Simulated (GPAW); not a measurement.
# CsSnBr3: what the settings do to the optical spectrum, part 2 of 2

How far do the settings move the optical read-outs of CsSnBr3?

GPAW 26.7.0; DFT, PBE, plane-wave PAW (GPAW data sets), scalar-relativistic, RPA, optical limit.

So far, electronic dielectric constant ε∞, mean over x, y and z (by symmetry where fewer were run): step 4 (dielectric function, RPA) 11.9.

## 8. Long-range kernel, α = 0.35 with scissors of 1.5 eV

The long-range kernel −α/q² adds an attraction of electron and hole with one typed parameter; it suits continuum excitons, not bound series.

This step: DFT, PBE, plane-wave PAW (GPAW data sets), scalar-relativistic, linear-response TDDFT with the long-range kernel, α = 0.35, optical limit (GPAW 26.7.0).

Contents of df.py:

```python
from gpaw.response.df import DielectricFunction

df = DielectricFunction('full.gpw', frequencies={'type': 'nonlinear', 'domega0': 0.03, 'omega2': 8},
                        ecut=50,
                        eta=0.1,
                        nbands=85,
                        eshift=1.5,
                        txt='df.txt')
for direction in ['x']:
    df.get_dielectric_function(xc='LR0.35', direction=direction, filename=f'df_{direction}.csv')
```

Command:

```bash
$ OMP_NUM_THREADS=1 python df.py
```

Numbers of over 12 decimals in the logs are rounded to 6 here.

Log:

```text
Using integrator: PointIntegrator
NonLinearFrequencyDescriptor(from 0.000 to 46.548 eV, 456 points)
Nonperiodic BCs:  [False False False]
Using integrator: PointIntegrator
NonLinearFrequencyDescriptor(from 0.000 to 46.548 eV, 456 points)
Nonperiodic BCs:  [False False False]

Calculating chi0 body with:
    Ground state adapter containing:
    Number of spins: 1
    Number of kpoints: 216
    Number of irreducible kpoints: 20
    Number of completely occupied states: 22
    Number of partially occupied states: 22

    Linear response parametrization:
    q_c: [0.0, 0.0, 0.0]
[...]
Calculating chi0 optical extensions with:
    Ground state adapter containing:
    Number of spins: 1
    Number of kpoints: 216
    Number of irreducible kpoints: 20
    Number of completely occupied states: 22
    Number of partially occupied states: 22

    Linear response parametrization:
    Number of frequency points: 456
    Planewave cutoff: 50.0
    Number of bands: 85
    Number of planewaves: 171
    Broadening (eta): 0.1
Integrating chi0 head and wings.

Symmetries of q_c:
    Direct symmetries (Uq -> q): 48
    Indirect symmetries (TUq -> q): 0
In total 48 allowed symmetries.

20 groups of equivalent kpoints. 90.740741% reduction.

Integral kind: spectral function wings
```

Elapsed: 30 s, on 1 thread of Arm Neoverse V2, shared host; peak memory 0.91 GiB.

This step gave:

- electronic dielectric constant ε∞, mean over x, y and z (by symmetry where fewer were run): 7.115
- main peak of Im epsilon, first axis: 1.946 eV

The Im ε has structure finer than the step of the table below, so its rows give means over 0.5 eV, whole bins alone (the curve runs from 0 to 19.9 eV). Peaks (eV: height): base run 0.49: 11.7, 1.25: 8.61, 1.84: 9.52, 2.43: 8.59, 3.26: 5.14, 4.52: 3.42; long-range kernel, α = 0.35 with scissors of 1.5 eV 1.95: 17.1, 2.70: 11.3, 3.30: 11.7, 3.89: 9.36, 4.75: 5.19.

The runs together. The Im ε by photon energy; means over each step:

| photon energy (eV) | base run | long-range kernel, α = 0.35 with scissors of 1.5 eV |
| --- | --- | --- |
| 0.5 | 5.81 | 0.0842 |
| 1.0 | 3.31 | 0.252 |
| 1.5 | 3.93 | 1.27 |
| 2.0 | 5.94 | 8.41 |
| 2.5 | 5.88 | 4.84 |
| 3.0 | 3.70 | 5.07 |
| 3.5 | 2.95 | 6.66 |
| 4.0 | 2.91 | 6.22 |
| 4.5 | 3.29 | 3.91 |
| 5.0 | 2.20 | 2.90 |
| 5.5 | 1.68 | 3.05 |
| 6.0 | 1.97 | 3.32 |
| 6.5 | 1.81 | 2.12 |
| 7.0 | 2.05 | 1.71 |
| 7.5 | 2.33 | 2.03 |
| 8.0 | 1.98 | 1.83 |
| 8.5 | 1.65 | 2.15 |
| 9.0 | 1.35 | 2.34 |
| 9.5 | 1.59 | 1.98 |
| 10.0 | 1.84 | 1.63 |
| 10.5 | 1.66 | 1.36 |
| 11.0 | 1.19 | 1.62 |
| 11.5 | 1.15 | 1.86 |
| 12.0 | 1.25 | 1.64 |
| 12.5 | 1.21 | 1.18 |
| 13.0 | 1.09 | 1.16 |
| 13.5 | 1.12 | 1.26 |
| 14.0 | 1.11 | 1.21 |
| 14.5 | 1.14 | 1.10 |
| 15.0 | 1.22 | 1.13 |
| 15.5 | 1.05 | 1.12 |
| 16.0 | 0.842 | 1.16 |
| 16.5 | 0.910 | 1.22 |
| 17.0 | 0.822 | 1.04 |
| 17.5 | 0.814 | 0.841 |
| 18.0 | 0.701 | 0.906 |
| 18.5 | 0.575 | 0.815 |
| 19.0 | 0.456 | 0.809 |
| 19.5 | 0.488 | 0.691 |

ε∞ goes from 11.9 to 7.11, at about the same cost with the bands' step included (this step alone took 30 s, against 30 s). Kernel and scissors change together here, so their effects are mixed.

## 9. Scissors of 2 eV

The gap is opened by hand; the transitions move up and the static response falls.

This step: DFT, PBE, plane-wave PAW (GPAW data sets), scalar-relativistic, RPA, optical limit (GPAW 26.7.0).

Contents of df.py:

```python
from gpaw.response.df import DielectricFunction

df = DielectricFunction('full.gpw', frequencies={'type': 'nonlinear', 'domega0': 0.03, 'omega2': 8},
                        ecut=50,
                        eta=0.1,
                        nbands=85,
                        eshift=2,
                        txt='df.txt')
for direction in ['x']:
    df.get_dielectric_function(xc='RPA', direction=direction, filename=f'df_{direction}.csv')
```

Command:

```bash
$ OMP_NUM_THREADS=1 python df.py
```

Log:

```text
Using integrator: PointIntegrator
NonLinearFrequencyDescriptor(from 0.000 to 46.548 eV, 456 points)
Nonperiodic BCs:  [False False False]
Using integrator: PointIntegrator
NonLinearFrequencyDescriptor(from 0.000 to 46.548 eV, 456 points)
Nonperiodic BCs:  [False False False]

Calculating chi0 body with:
    Ground state adapter containing:
    Number of spins: 1
    Number of kpoints: 216
    Number of irreducible kpoints: 20
    Number of completely occupied states: 22
    Number of partially occupied states: 22

    Linear response parametrization:
    q_c: [0.0, 0.0, 0.0]
[...]
Calculating chi0 optical extensions with:
    Ground state adapter containing:
    Number of spins: 1
    Number of kpoints: 216
    Number of irreducible kpoints: 20
    Number of completely occupied states: 22
    Number of partially occupied states: 22

    Linear response parametrization:
    Number of frequency points: 456
    Planewave cutoff: 50.0
    Number of bands: 85
    Number of planewaves: 171
    Broadening (eta): 0.1
Integrating chi0 head and wings.

Symmetries of q_c:
    Direct symmetries (Uq -> q): 48
    Indirect symmetries (TUq -> q): 0
In total 48 allowed symmetries.

20 groups of equivalent kpoints. 90.740741% reduction.

Integral kind: spectral function wings
```

Elapsed: 30 s, on 1 thread; peak memory 0.91 GiB.

This step gave:

```
electronic dielectric constant ε∞, mean over x, y and z (by symmetry where fewer were run) : 5.595
main peak of Im epsilon, first axis                                                        : 2.487 eV
```

The Im ε has structure finer than the step of the table below, so its rows give means over 1 eV, whole bins alone (the curve runs from 0 to 19.9 eV). Peaks (eV: height): base run 0.5: 11.7, 1.2: 8.61, 1.8: 9.52, 2.4: 8.59, 3.3: 5.14, 4.5: 3.42; scissors of 2 eV 2.5: 11.5, 3.2: 8.71, 3.8: 9.66, 4.4: 8.70, 5.3: 5.14, 6.5: 3.43.

The runs together. Im ε against photon energy; means over each step:

| photon energy (eV) | base run | scissors of 2 eV |
| --- | --- | --- |
| 1 | 4.10 | 0.0880 |
| 2 | 5.44 | 2.06 |
| 3 | 4.12 | 4.25 |
| 4 | 2.80 | 5.56 |
| 5 | 2.34 | 4.21 |
| 6 | 1.92 | 2.85 |
| 7 | 2.07 | 2.37 |
| 8 | 1.96 | 1.94 |
| 9 | 1.43 | 2.08 |
| 10 | 1.81 | 1.99 |
| 11 | 1.24 | 1.45 |
| 12 | 1.22 | 1.84 |
| 13 | 1.13 | 1.26 |
| 14 | 1.13 | 1.24 |
| 15 | 1.17 | 1.16 |
| 16 | 0.889 | 1.15 |
| 17 | 0.847 | 1.20 |
| 18 | 0.706 | 0.911 |
| 19 | 0.482 | 0.869 |

ε∞ goes from 11.9 to 5.59, at about the same cost with the bands' step included (this step alone took 30 s, against 30 s).

## 10. Runs side by side

Missteps, static runs and runs along another axis are left out of this table.

Times include the step that made the bands; memory is that of the last step alone.

Times are for 1 thread of Arm Neoverse V2, shared host. The runs compared:

| no. | run | electronic dielectric constant ε∞, mean over x, y and z (by symmetry where fewer were run) | time | memory (GiB) |
| --- | --- | --- | --- | --- |
| 1 | dielectric function, RPA | 11.90 | 3.6 min | 0.91 |
| 2 | broadening, 0.3 eV | 10.62 | 3.6 min | 0.91 |
| 3 | local-field cutoff, 15 eV | 12.66 | 3.5 min | 0.32 |
| 4 | long-range kernel, α = 0.35 with scissors of 1.5 eV | 7.115 | 3.6 min | 0.91 |
| 5 | scissors of 2 eV | 5.595 | 3.6 min | 0.91 |

## 11. Results

| Quantity | Value |
| --- | --- |
| electronic dielectric constant ε∞, mean over x, y and z (by symmetry where fewer were run) (RPA) | 11.9 |

In words: ε∞, missteps apart, moves most in “scissors of 2 eV” (-53 %), “long-range kernel, α = 0.35 with scissors of 1.5 eV” (-40 %) and “broadening, 0.3 eV” (-11 %). On the mesh the gap is 0.48 eV and the least direct gap 0.48 eV. Across the runs of step 10 the electronic dielectric constant ε∞, mean over x, y and z (by symmetry where fewer were run) runs from 5.59 (scissors of 2 eV) to 12.7 (local-field cutoff, 15 eV). In the base spectrum excitons and phonon-assisted transitions are missing; PBE gaps are as a rule too small, which pulls the onset down and ε∞ up. Long-range and bootstrap kernels model the attraction of electron and hole only roughly. Spin-orbit coupling is left out although heavy atoms are present. In the base run the sum runs over mesh points 0.18 Å⁻¹ apart with no interpolation, so peaks are partly noise of the mesh; over so small a direct gap single mesh points weigh heavily, so ε∞, n and their changes from run to run can be far off.

[Machine, clock and banner lines and Python warnings are left out of the logs.]

[Logs are printed without paths, hosts, clocks, repeated set-up lines and the standing remarks that a program may print on its own settings, such as how far it seeks lower states.]

[Hosts, paths, dates, database ids (printed as entryN), source tags and the programs' standing remarks are cut or masked in the printed files.]
